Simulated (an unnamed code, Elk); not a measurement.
HfSeS sheet (P3m1):

```
Hf Se S
1.0
     3.71132    0.00000    0.00000
    -5.56698    3.21410    0.00000
     0.00000    0.00000   18.99729
Hf Se S
1 1 1
Direct
  0.00000 0.00000 0.49376
  0.00000 0.66667 0.57944
  0.00000 0.33333 0.42056
```

How large are the leading components of χ(2) far below the gap, by density functional theory with PBE, without spin-orbit coupling?

By program:

```tsv
component	Elk, PBE, without local fields, mesh 30×30×1 (nm·pm/V)
xxy	131.3
xxz	130.6
zxx	127.8
```

Sizes are given without sign. The space group P3m1 has no centre of inversion. A semilocal gap that is too small makes χ(2) too large.

Cells made by substitution are models, which may or may not match a known phase.

Measured cost (HfSeS, 3 atoms), on 4 threads of Arm Neoverse V2, shared host:

| program | run | level | k-mesh | cutoff | wall time |
| --- | --- | --- | --- | --- | --- |
| unnamed code | cell relaxation | PBE | 12×12×1 | 420 eV | 20 s |

Each time is that of one step. Some steps read the files of earlier runs, which need not all be listed here.

[Logs are printed without paths, hosts, clocks, repeated set-up lines and the standing remarks that a program may print on its own settings, such as how far it seeks lower states.]
